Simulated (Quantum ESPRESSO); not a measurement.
**ZnSe (Stilleite) under biaxial strain, [001] free**

How do the gap, the valleys and the masses of ZnSe (Stilleite) change in a film strained to its substrate, grown along [001]? The cell was relaxed beforehand at this level; its volume lies 3.3 % over that of the starting entry.

Main program and level: Quantum ESPRESSO 7.5; DFT PBE, scalar-relativistic, plane waves, PseudoDojo norm-conserving pseudopotentials, table sr-pbe-0.4.1-standard.

**1. The starting structure**

It takes space group F-43m (No. 216, cubic). Conventional cell: a = 5.729 Å, b = 5.729 Å, c = 5.729 Å, α = 90.00°, β = 90.00°, γ = 90.00°. Nearest to Zn lie 4 Se at 2.48 Å. Nearest to Se lie 4 Zn at 2.48 Å. Farther neighbours and most contacts between anions are not listed.

Structure file:

```cif
data_structure
_symmetry_space_group_name_H-M 'P 1'
_symmetry_Int_Tables_number 1
_cell_length_a 4.0513
_cell_length_b 4.0513
_cell_length_c 4.0513
_cell_angle_alpha 60.000
_cell_angle_beta 60.000
_cell_angle_gamma 60.000
_cell_volume 47.02
loop_
_atom_site_label
_atom_site_type_symbol
_atom_site_fract_x
_atom_site_fract_y
_atom_site_fract_z
_atom_site_occupancy
Zn1 Zn 0.00000 0.00000 0.00000 1
Se2 Se 0.75000 0.75000 0.75000 1
```

**2. Ground state**

The ground state of the cell from which the strained cells are made.

Input file scf.in:

```
&control
   calculation = 'scf'
   prefix = 'x'
   outdir = './tmp'
   pseudo_dir = './pseudo'
   tprnfor = .true.
   tstress = .true.
/
&system
   ibrav = 0
   nat = 2
   ntyp = 2
   ecutwfc = 86.0
   occupations = 'fixed'
   nbnd = 20
/
&electrons
   conv_thr = 1.0d-12
   mixing_beta = 0.7
   electron_maxstep = 100
/
ATOMIC_SPECIES
 Zn     65.3800  Zn.upf
 Se     78.9710  Se.upf
CELL_PARAMETERS angstrom
     0.000000000    2.864682497    2.864682497
     2.864682497    0.000000000    2.864682497
     2.864682497    2.864682497    0.000000000
ATOMIC_POSITIONS crystal
 Zn     0.000000000   0.000000000   0.000000000
 Se     0.750000000   0.750000000   0.750000000
K_POINTS automatic
 6 6 6 0 0 0
```

The run is started by

```bash
> OMP_NUM_THREADS=1 mpirun -n 4 pw.x -nk 4 -in scf.in > scf.out
```

What it wrote:

```text
Program PWSCF v.7.5

     This program is part of the open-source Quantum ESPRESSO suite
     for quantum simulation of materials; please cite
         "P. Giannozzi et al., J. Phys.:Condens. Matter 21 395502 (2009);
         "P. Giannozzi et al., J. Phys.:Condens. Matter 29 465901 (2017);
         "P. Giannozzi et al., J. Chem. Phys. 152 154105 (2020);
     in publications or presentations arising from this work. More details at

     Message from routine setup:
[...]
Total force =     0.000000     Total SCF correction =     0.000000

     Computing stress (Cartesian axis) and pressure

          total   stress  (Ry/bohr**3)                   (kbar)     P=        0.10
   0.00000066  -0.00000000  -0.00000000            0.10       -0.00       -0.00
  -0.00000000   0.00000066  -0.00000000           -0.00        0.10       -0.00
  -0.00000000  -0.00000000   0.00000066           -0.00       -0.00        0.10

     Writing all to output data dir ./tmp/x.save/ :
     XML data file, charge density, pseudopotentials, collected wavefunctions

   JOB DONE.
[key lines of the parts left out:]
!    total energy              =    -660.66033097 Ry
convergence has been achieved in  10 iterations
```

The job ended after 6.7 s (4 MPI ranks of Arm Neoverse V2, shared host; peak memory 0.08 GiB).

Numbers from this step:

* free energy: -8988.7417 eV
* energy per atom: -4494.3709 eV
* volume per atom: 23.51 Å³
* pressure: 0.01 GPa
* gap on the ground-state mesh: 1.159 eV

At this level the gap is 1.16 eV on the k-mesh of the self-consistent run, which can miss the band edges.

**3. Cell, strain +0 %**

The unstrained member of the series.

scf.in: that of step 2 with these lines changed.

```diff
@@ -13,7 +13,8 @@
    ecutwfc = 86.0
-   occupations = 'fixed'
-   nbnd = 20
+   occupations = 'smearing'
+   smearing = 'gaussian'
+   degauss = 0.001
 /
 &electrons
-   conv_thr = 1.0d-12
+   conv_thr = 1.0d-10
    mixing_beta = 0.7
```

What it wrote:

```text
[banner, memory and clock lines left out]
Program PWSCF v.7.5

     Message from routine setup:
     using ibrav=0 with symmetry is DISCOURAGED, use correct ibrav instead

     G-vector sticks info

     bravais-lattice index     =            0
     lattice parameter (alat)  =       7.6558  a.u.
     unit-cell volume          =     317.2898 (a.u.)^3
     number of atoms/cell      =            2
     number of atomic types    =            2
[...]
atom    2 type  2   force =     0.00000000   -0.00000000    0.00000000

     Total force =     0.000000     Total SCF correction =     0.000000

     Computing stress (Cartesian axis) and pressure

          total   stress  (Ry/bohr**3)                   (kbar)     P=        0.10
[...]
-0.00000000   0.00000069  -0.00000000           -0.00        0.10       -0.00
   0.00000000  -0.00000000   0.00000069            0.00       -0.00        0.10

     XML data file, charge density, pseudopotentials, collected wavefunctions
[key lines of the parts left out:]
!    total energy              =    -660.66033097 Ry
the Fermi energy is     8.4032 ev
convergence has been achieved in  10 iterations
```

The job ended after 7.2 s (4 MPI ranks; peak memory 0.08 GiB; 28 s of CPU time).

The pressure is 0.01 GPa.

The run ends at a pressure of 0.01 GPa.

**4. Band edges, strain +0 %**

The curvature is taken from levels at small steps around each extremum, in 13 directions and at two step lengths.

Input file bands.in:

```
&control
  verbosity = 'high'
   calculation = 'bands'
   prefix = 'x'
   outdir = './tmp'
   pseudo_dir = './pseudo'
/
&system
  nbnd = 26
   ibrav = 0
   nat = 2
   ntyp = 2
   ecutwfc = 86.0
   occupations = 'smearing'
   smearing = 'gaussian'
   degauss = 0.001
/
&electrons
  diago_full_acc = .true.
  diago_thr_init = 1.0d-9
   conv_thr = 1.0d-10
   mixing_beta = 0.7
   electron_maxstep = 100
/
ATOMIC_SPECIES
 Zn     65.3800  Zn.upf
 Se     78.9710  Se.upf
CELL_PARAMETERS angstrom
     0.000000000    2.864682497    2.864682497
     2.864682497    0.000000000    2.864682497
     2.864682497    2.864682497    0.000000000
ATOMIC_POSITIONS crystal
 Zn     0.000000000   0.000000000   0.000000000
 Se     0.750000000   0.750000000   0.750000000
K_POINTS crystal
 106
   0.000000000  0.000000000  0.000000000 1
   0.000000000  0.003647427  0.003647427 1
   0.003647427  0.000000000  0.003647427 1
   0.003647427  0.003647427  0.000000000 1
   0.002579120  0.002579120  0.005158241 1
  -0.002579120  0.002579120  0.000000000 1
   0.002579120  0.005158241  0.002579120 1
  -0.002579120  0.000000000  0.002579120 1
      [... 98 more points cut here ...]
```

The run is started by

```bash
> OMP_NUM_THREADS=1 mpirun -n 4 pw.x -nk 4 -in bands.in > bands.out
```

What it wrote:

```text
[banner, memory and clock lines left out]
Program PWSCF v.7.5

     Atomic positions and unit cell read from directory:
     ./tmp/x.save/

     Message from routine setup:
     using ibrav=0 with symmetry is DISCOURAGED, use correct ibrav instead

     G-vector sticks info

     bravais-lattice index     =            0
     lattice parameter (alat)  =       7.6558  a.u.
     unit-cell volume          =     317.2898 (a.u.)^3
     number of atoms/cell      =            2
     number of atomic types    =            2
     number of electrons       =        36.00
[...]
k = 0.0052-0.0000 0.0000 (  4279 PWs)   bands (ev):

[...]
19.3177  20.8956

          k =-0.0000 0.0052 0.0000 (  4279 PWs)   bands (ev):

[...]
19.3177  20.8956

          k = 0.0000-0.0000 0.0052 (  4279 PWs)   bands (ev):

[...]
19.3177  20.8956

     [... levels at further points cut ...]
          k = 0.0112-0.0112-0.0112 (  4279 PWs)   bands (ev):

[...]
-38.9418  -5.1569   1.4645   1.4647   1.4647   1.8031   1.8031   7.8557
     7.8943   7.8943   9.0932  13.7152  13.7237  13.7237  17.7320  19.2921
    19.2921  20.8764

     XML data file, pseudopotentials, collected wavefunctions
```

The job ended after 23 s (4 MPI ranks; peak memory 0.08 GiB; 91 s of CPU time).

Principal masses from central differences at 0.008 and 0.03 1/Å; none where several bands meet, where no mass tensor could be fitted or where the gap at the point is too small for a parabola; 0.04 and 0.08 1/Å away from Γ, extrapolated to zero step, since the plane-wave count jumps with k. Band extrema:

```tsv
band	point	k1	k2	k3	valleys in the zone	degeneracy	E - E_VBM (eV)	direct gap there (eV)	m1 (m_e)	m2 (m_e)	m3 (m_e)	DOS mass of one valley (m_e)	conductivity mass (m_e)	non-parabolicity (1/eV)
conduction	Γ	0	0	0	1	1	1.159	1.159	0.0897	0.0897	0.0897	0.0897	0.0897	0.88
valence	Γ	0	0	0	1	3	0	1.159	-	-	-	-	-	-
```

The gap is 1.159 eV. Spin–orbit coupling, left out, would remix the top valence bands.

**5. Cell, strain -0.5 %**

The strain in the plane is imposed. The free axis is adjusted in a few runs until its stress vanishes, with the ions relaxed where symmetry leaves them free; the last run is shown.

The cell differs from the one that the last finished run ended in (c 4.051 → 4.031 Å, γ 60.0 → 59.6°; other edges change by under 0.2 %).

scf.in: that of step 3 with these lines changed.

```diff
@@ -26,5 +26,5 @@
 CELL_PARAMETERS angstrom
-     0.000000000    2.864682497    2.864682497
-     2.864682497    0.000000000    2.864682497
-     2.864682497    2.864682497    0.000000000
+     0.000000000    2.850359085    2.880881746
+     2.850359085    0.000000000    2.880881746
+     2.850359085    2.850359085    0.000000000
 ATOMIC_POSITIONS crystal
```

The run is started by

```bash
> OMP_NUM_THREADS=1 mpirun -n 4 pw.x -nk 4 -in scf.in > scf.out
```

What it wrote:

```text
[banner, memory and clock lines left out]
Program PWSCF v.7.5

     Message from routine setup:
     using ibrav=0 with symmetry is DISCOURAGED, use correct ibrav instead

     G-vector sticks info

     bravais-lattice index     =            0
     lattice parameter (alat)  =       7.6584  a.u.
     unit-cell volume          =     315.9011 (a.u.)^3
     number of atoms/cell      =            2
     number of atomic types    =            2
[...]
atom    2 type  2   force =     0.00000000    0.00000000    0.00000000

     Total force =     0.000000     Total SCF correction =     0.000000

     Computing stress (Cartesian axis) and pressure

          total   stress  (Ry/bohr**3)                   (kbar)     P=        2.67
[...]
-0.00000000   0.00002722   0.00000000           -0.00        4.00        0.00
   0.00000000   0.00000000   0.00000002            0.00        0.00        0.00

     XML data file, charge density, pseudopotentials, collected wavefunctions
[key lines of the parts left out:]
!    total energy              =    -660.66028700 Ry
the Fermi energy is     8.4997 ev
convergence has been achieved in   9 iterations
```

Wall time 12 s (4 MPI ranks); peak memory 0.17 GiB; 47 s of CPU time.

With a free strain of +0.56 %, built into this cell, the stress on the free axis is gone.

**6. Band edges, strain -0.5 %**

Input file bands.in:

```
&control
  verbosity = 'high'
   calculation = 'bands'
   prefix = 'x'
   outdir = './tmp'
   pseudo_dir = './pseudo'
/
&system
  nbnd = 26
   ibrav = 0
   nat = 2
   ntyp = 2
   ecutwfc = 86.0
   occupations = 'smearing'
   smearing = 'gaussian'
   degauss = 0.001
/
&electrons
  diago_full_acc = .true.
  diago_thr_init = 1.0d-9
   conv_thr = 1.0d-10
   mixing_beta = 0.7
   electron_maxstep = 100
/
ATOMIC_SPECIES
 Zn     65.3800  Zn.upf
 Se     78.9710  Se.upf
CELL_PARAMETERS angstrom
     0.000000000    2.850359085    2.880881746
     2.850359085    0.000000000    2.880881746
     2.850359085    2.850359085    0.000000000
ATOMIC_POSITIONS crystal
 Zn     0.000000000   0.000000000   0.000000000
 Se     0.750000000   0.750000000   0.750000000
K_POINTS crystal
 106
   0.000000000  0.000000000  0.000000000 1
   0.000000000  0.003629190  0.003629190 1
   0.003629190  0.000000000  0.003629190 1
   0.003668053  0.003668053  0.000000000 1
   0.002566225  0.002566225  0.005132450 1
  -0.002566225  0.002566225  0.000000000 1
   0.002593705  0.005159930  0.002566225 1
  -0.002593705 -0.000027480  0.002566225 1
      [... 98 more points cut here ...]
```

The run is started by

```bash
> OMP_NUM_THREADS=1 mpirun -n 4 pw.x -nk 4 -in bands.in > bands.out
```

What it wrote:

```text
[banner, memory and clock lines left out]
Program PWSCF v.7.5

     Atomic positions and unit cell read from directory:
     ./tmp/x.save/

     Message from routine setup:
     using ibrav=0 with symmetry is DISCOURAGED, use correct ibrav instead

     G-vector sticks info

     bravais-lattice index     =            0
     lattice parameter (alat)  =       7.6584  a.u.
     unit-cell volume          =     315.9011 (a.u.)^3
     number of atoms/cell      =            2
     number of atomic types    =            2
     number of electrons       =        36.00
[...]
k = 0.0052 0.0000 0.0000 (  4281 PWs)   bands (ev):

[...]
19.4838  20.8119

          k = 0.0000 0.0052 0.0000 (  4281 PWs)   bands (ev):

[...]
19.4838  20.8119

          k =-0.0000 0.0000 0.0052 (  4281 PWs)   bands (ev):

[...]
19.4870  20.8150

     [... levels at further points cut ...]
          k = 0.0112-0.0112-0.0112 (  4281 PWs)   bands (ev):

[...]
-38.8842  -5.1185   1.5130   1.5170   1.5171   1.8567   1.8592   7.9112
     7.9557   7.9722   9.1744  13.7789  13.7870  13.7912  17.8138  19.2694
    19.4605  20.8295

     XML data file, pseudopotentials, collected wavefunctions
```

Run time: 20 s. Hardware: 4 MPI ranks; peak memory 0.17 GiB; 79 s of CPU time.

Principal masses from central differences at 0.008 and 0.03 1/Å; none where several bands meet, where no mass tensor could be fitted or where the gap at the point is too small for a parabola; 0.04 and 0.08 1/Å away from Γ, extrapolated to zero step, since the plane-wave count jumps with k. Band extrema:

```tsv
band	point	k1	k2	k3	valleys in the zone	degeneracy	E - E_VBM (eV)	direct gap there (eV)	m1 (m_e)	m2 (m_e)	m3 (m_e)	DOS mass of one valley (m_e)	conductivity mass (m_e)	non-parabolicity (1/eV)
conduction	Γ	0	0	0	1	1	1.163	1.163	0.0902	0.0902	0.0913	0.0906	0.0905	0.87
valence	Γ	0	0	0	1	2	0	1.163	-	-	-	-	-	-
```

The gap is 1.163 eV, +4 meV against the first member of the series.

**7. Cell, strain +0.5 %**

The cell differs from the one that the last finished run ended in (c 4.031 → 4.072 Å, α 60.2 → 59.8°, β 60.2 → 59.8°, γ 59.6 → 60.3°; other edges change by under 0.2 %).

scf.in: that of step 5 with these lines changed.

```diff
@@ -26,5 +26,5 @@
 CELL_PARAMETERS angstrom
-     0.000000000    2.850359085    2.880881746
-     2.850359085    0.000000000    2.880881746
-     2.850359085    2.850359085    0.000000000
+     0.000000000    2.879005909    2.849264139
+     2.879005909    0.000000000    2.849264139
+     2.879005909    2.879005909    0.000000000
 ATOMIC_POSITIONS crystal
```

The run is started by

```bash
> OMP_NUM_THREADS=1 mpirun -n 4 pw.x -nk 4 -in scf.in > scf.out
```

What it wrote:

```text
[banner, memory and clock lines left out]
Program PWSCF v.7.5

     Message from routine setup:
     using ibrav=0 with symmetry is DISCOURAGED, use correct ibrav instead

     G-vector sticks info

     bravais-lattice index     =            0
     lattice parameter (alat)  =       7.6544  a.u.
     unit-cell volume          =     318.7458 (a.u.)^3
     number of atoms/cell      =            2
     number of atomic types    =            2
[...]
atom    2 type  2   force =     0.00000000    0.00000000   -0.00000000

     Total force =     0.000000     Total SCF correction =     0.000000

     Computing stress (Cartesian axis) and pressure

          total   stress  (Ry/bohr**3)                   (kbar)     P=       -2.51
[...]
-0.00000000  -0.00002560   0.00000000           -0.00       -3.77        0.00
   0.00000000  -0.00000000   0.00000005            0.00       -0.00        0.01

     XML data file, charge density, pseudopotentials, collected wavefunctions
[key lines of the parts left out:]
!    total energy              =    -660.66029106 Ry
the Fermi energy is     8.3027 ev
convergence has been achieved in   9 iterations
```

The job ended after 12 s (4 MPI ranks; peak memory 0.17 GiB; 48 s of CPU time).

With a free strain of -0.54 %, built into this cell, the stress on the free axis is gone.

**8. Band edges, strain +0.5 %**

Input file bands.in:

```
&control
  verbosity = 'high'
   calculation = 'bands'
   prefix = 'x'
   outdir = './tmp'
   pseudo_dir = './pseudo'
/
&system
  nbnd = 26
   ibrav = 0
   nat = 2
   ntyp = 2
   ecutwfc = 86.0
   occupations = 'smearing'
   smearing = 'gaussian'
   degauss = 0.001
/
&electrons
  diago_full_acc = .true.
  diago_thr_init = 1.0d-9
   conv_thr = 1.0d-10
   mixing_beta = 0.7
   electron_maxstep = 100
/
ATOMIC_SPECIES
 Zn     65.3800  Zn.upf
 Se     78.9710  Se.upf
CELL_PARAMETERS angstrom
     0.000000000    2.879005909    2.849264139
     2.879005909    0.000000000    2.849264139
     2.879005909    2.879005909    0.000000000
ATOMIC_POSITIONS crystal
 Zn     0.000000000   0.000000000   0.000000000
 Se     0.750000000   0.750000000   0.750000000
K_POINTS crystal
 106
   0.000000000  0.000000000  0.000000000 1
   0.000000000  0.003665664  0.003665664 1
   0.003665664  0.000000000  0.003665664 1
   0.003627796  0.003627796  0.000000000 1
   0.002592016  0.002592016  0.005184032 1
  -0.002592016  0.002592016  0.000000000 1
   0.002565239  0.005157255  0.002592016 1
  -0.002565239  0.000026777  0.002592016 1
      [... 98 more points cut here ...]
```

The run is started by

```bash
> OMP_NUM_THREADS=1 mpirun -n 4 pw.x -nk 4 -in bands.in > bands.out
```

What it wrote:

```text
[banner, memory and clock lines left out]
Program PWSCF v.7.5

     Atomic positions and unit cell read from directory:
     ./tmp/x.save/

     Message from routine setup:
     using ibrav=0 with symmetry is DISCOURAGED, use correct ibrav instead

     G-vector sticks info

     bravais-lattice index     =            0
     lattice parameter (alat)  =       7.6544  a.u.
     unit-cell volume          =     318.7458 (a.u.)^3
     number of atoms/cell      =            2
     number of atomic types    =            2
     number of electrons       =        36.00
[...]
k = 0.0052 0.0000 0.0000 (  4283 PWs)   bands (ev):

[...]
19.3272  20.7397

          k = 0.0000 0.0052 0.0000 (  4283 PWs)   bands (ev):

[...]
19.3272  20.7397

          k = 0.0000-0.0000 0.0052 (  4283 PWs)   bands (ev):

[...]
19.3247  20.7397

     [... levels at further points cut ...]
          k = 0.0112-0.0112-0.0112 (  4283 PWs)   bands (ev):

[...]
-38.9981  -5.1964   1.4103   1.4104   1.4141   1.7448   1.7471   7.7827
     7.8146   7.8440   9.0077  13.6477  13.6576  13.6594  17.6466  19.1245
    19.3020  20.7398

     XML data file, pseudopotentials, collected wavefunctions
```

Elapsed: 23 s, on 4 MPI ranks; peak memory 0.17 GiB.

Principal masses from central differences at 0.008 and 0.03 1/Å; none where several bands meet, where no mass tensor could be fitted or where the gap at the point is too small for a parabola; 0.04 and 0.08 1/Å away from Γ, extrapolated to zero step, since the plane-wave count jumps with k; none for the valence maximum, since another band lies close below it and the curvature changes within a few kT or between the two step lengths. Band extrema:

```tsv
band	point	k1	k2	k3	valleys in the zone	degeneracy	E - E_VBM (eV)	direct gap there (eV)	m1 (m_e)	m2 (m_e)	m3 (m_e)	DOS mass of one valley (m_e)	conductivity mass (m_e)	non-parabolicity (1/eV)
conduction	Γ	0	0	0	1	1	1.117	1.117	0.0881	0.0891	0.0891	0.0888	0.0888	0.89
valence	Γ	0	0	0	1	1	0	1.117	-	-	-	-	-	-
```

The gap is 1.117 eV, -42 meV against the first member of the series.

**9. Cell, strain -1 %**

The cell differs from the one that the last finished run ended in (c 4.072 → 4.011 Å, α 59.8 → 60.4°, β 59.8 → 60.4°, γ 60.3 → 59.3°; other edges change by under 0.2 %).

scf.in: that of step 7 with these lines changed.

```diff
@@ -26,5 +26,5 @@
 CELL_PARAMETERS angstrom
-     0.000000000    2.879005909    2.849264139
-     2.879005909    0.000000000    2.849264139
-     2.879005909    2.879005909    0.000000000
+     0.000000000    2.836035672    2.896809381
+     2.836035672    0.000000000    2.896809381
+     2.836035672    2.836035672    0.000000000
 ATOMIC_POSITIONS crystal
```

The run is started by

```bash
> OMP_NUM_THREADS=1 mpirun -n 4 pw.x -nk 4 -in scf.in > scf.out
```

What it wrote:

```text
[banner, memory and clock lines left out]
Program PWSCF v.7.5

     Message from routine setup:
     using ibrav=0 with symmetry is DISCOURAGED, use correct ibrav instead

     G-vector sticks info

     bravais-lattice index     =            0
     lattice parameter (alat)  =       7.6609  a.u.
     unit-cell volume          =     314.4632 (a.u.)^3
     number of atoms/cell      =            2
     number of atomic types    =            2
[...]
atom    2 type  2   force =     0.00000000    0.00000000    0.00000000

     Total force =     0.000000     Total SCF correction =     0.000000

     Computing stress (Cartesian axis) and pressure

          total   stress  (Ry/bohr**3)                   (kbar)     P=        5.38
[...]
-0.00000000   0.00005491   0.00000000           -0.00        8.08        0.00
   0.00000000   0.00000000  -0.00000007            0.00        0.00       -0.01

     XML data file, charge density, pseudopotentials, collected wavefunctions
[key lines of the parts left out:]
!    total energy              =    -660.66015630 Ry
the Fermi energy is     8.5997 ev
convergence has been achieved in   9 iterations
```

The job ended after 12 s (4 MPI ranks; peak memory 0.17 GiB).

With a free strain of +1.12 %, built into this cell, the stress on the free axis is gone.

(Part 1 of 3 ends here.)

[Launcher and loader lines and one remark on files are left out of these logs.]

[Logs are printed without paths, hosts, clocks, repeated set-up lines and the standing remarks that a program may print on its own settings, such as how far it seeks lower states.]

[Hosts, paths, dates, database ids (printed as entryN), source tags and the programs' standing remarks are cut or masked in the printed files.]
